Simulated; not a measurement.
## Hf, mode at q = (0, 0.25, 0.25) of 54.1i cm⁻¹, pattern of space group no. 11: energy from the parent against largest atomic shift, fitted and tested on a withheld row

System: Hf, mode at q = (0, 0.25, 0.25) of 54.1i cm⁻¹, pattern of space group no. 11, 4 Hf in the cell. Cell as run: a = 3.022, b = 4.934, c = 5.786 Å, angles 90.0, 100.0, 90.0°, 4 atoms. From the study “What Hf (Im-3m, 1 atom in the cell) distorts into”.

Method: DFT PBEsol, scalar-relativistic, plane waves, PAW; PAW set soft_1. Settings shared by all rows: cutoff 420 eV, Methfessel-Paxton occupations, smearing width 0.2 eV. Each path keeps the symmetry of its pattern, so a lower phase may lie along a pattern not tried. Spin-orbit coupling is left out, which can matter for the heavy elements here.

The table, with one value held back:

```
largest atomic shift (Å)  energy from the parent (meV/atom)
                       0                                0.0
                    0.04                               -1.6
                    0.08                               -5.8
                    0.14                              -15.5
                    0.22                              -25.6
                    0.32                               -5.5
                    0.45                                  ?
```

Choose a law, fit it, and give the withheld energy from the parent (largest atomic shift = 0.45 Å).

**Law.** Measured from the parent, where it is zero, the energy is expanded in even powers of the amplitude, as for a mode whose two signs are alike. In symbols, E = c2 u² + c4 u⁴ + c6 u⁶, with energy from the parent in meV/atom.

**Fit.** Least squares on 5 rows gives c2 = -971.406, c4 = 9302.71 and c6 = -3328.47.

```
largest atomic shift (Å)  computed     fit  computed − fit
                    0.04      -1.6   -1.53           -0.07
                    0.08      -5.8   -5.84            0.04
                    0.14     -15.5  -15.49           -0.01
                    0.22     -25.6  -25.60            0.00
                    0.32      -5.5   -5.50            0.00
```

The quadratic term is negative, so the parent is unstable along this mode; the fit's minimum lies at u = 0.232 Å, 25.9 meV/atom down.

**Prediction.** At largest atomic shift = 0.45 Å the law predicts 157.12 meV/atom. The computed value is 95.5 meV/atom, 61.62 below the prediction (39.2 % of it). The row lies beyond the fitted rows, so this is an extrapolation. The miss is 1700 times the rms residual of the fit, 0.04.

So the prediction fails: the law follows the fitted rows but not this one.

Wall times in the study that this comes from, which may hold more runs than are used here (PBEsol, Hf, cutoff 420 eV), all on 4 threads of Arm Neoverse V2, shared host:

| run | atoms | k-mesh | q-mesh | runs | wall time |
| --- | --- | --- | --- | --- | --- |
| SCF | 1 | 8×8×8 | – | 1 | 0.93 s |
| cell relaxation | 1 | 8×8×8 | – | 1 | 1.6 s |
| cell relaxation | 1 | 16×16×16 | – | 2 | 3.5 to 3.9 s each |
| DFPT phonons | 1 | 16×16×16 | 4×4×4 | 3 | 2.2 to 2.7 min each |
| SCF | 1 | 16×16×16 | – | 2 | 0.91 to 1.1 s each |
| SCF | 2 | 14×14×8 | – | 8 | 4 to 5.5 s each |
| cell relaxation | 2 | 14×14×8 | – | 1 | 44 s |
| cell relaxation | 2 | 15×15×8 | – | 1 | 7.8 s |
| DFPT phonons | 2 | 15×15×8 | – | 1 | 27 s |
| SCF | 4 | 14×8×8 | – | 7 | 20 to 33 s each |

[Logs are printed without paths, hosts, clocks, repeated set-up lines and the standing remarks that a program may print on its own settings, such as how far it seeks lower states.]

[Hosts, paths, dates, database ids (printed as entryN), source tags and the programs' standing remarks are cut or masked in the printed files.]
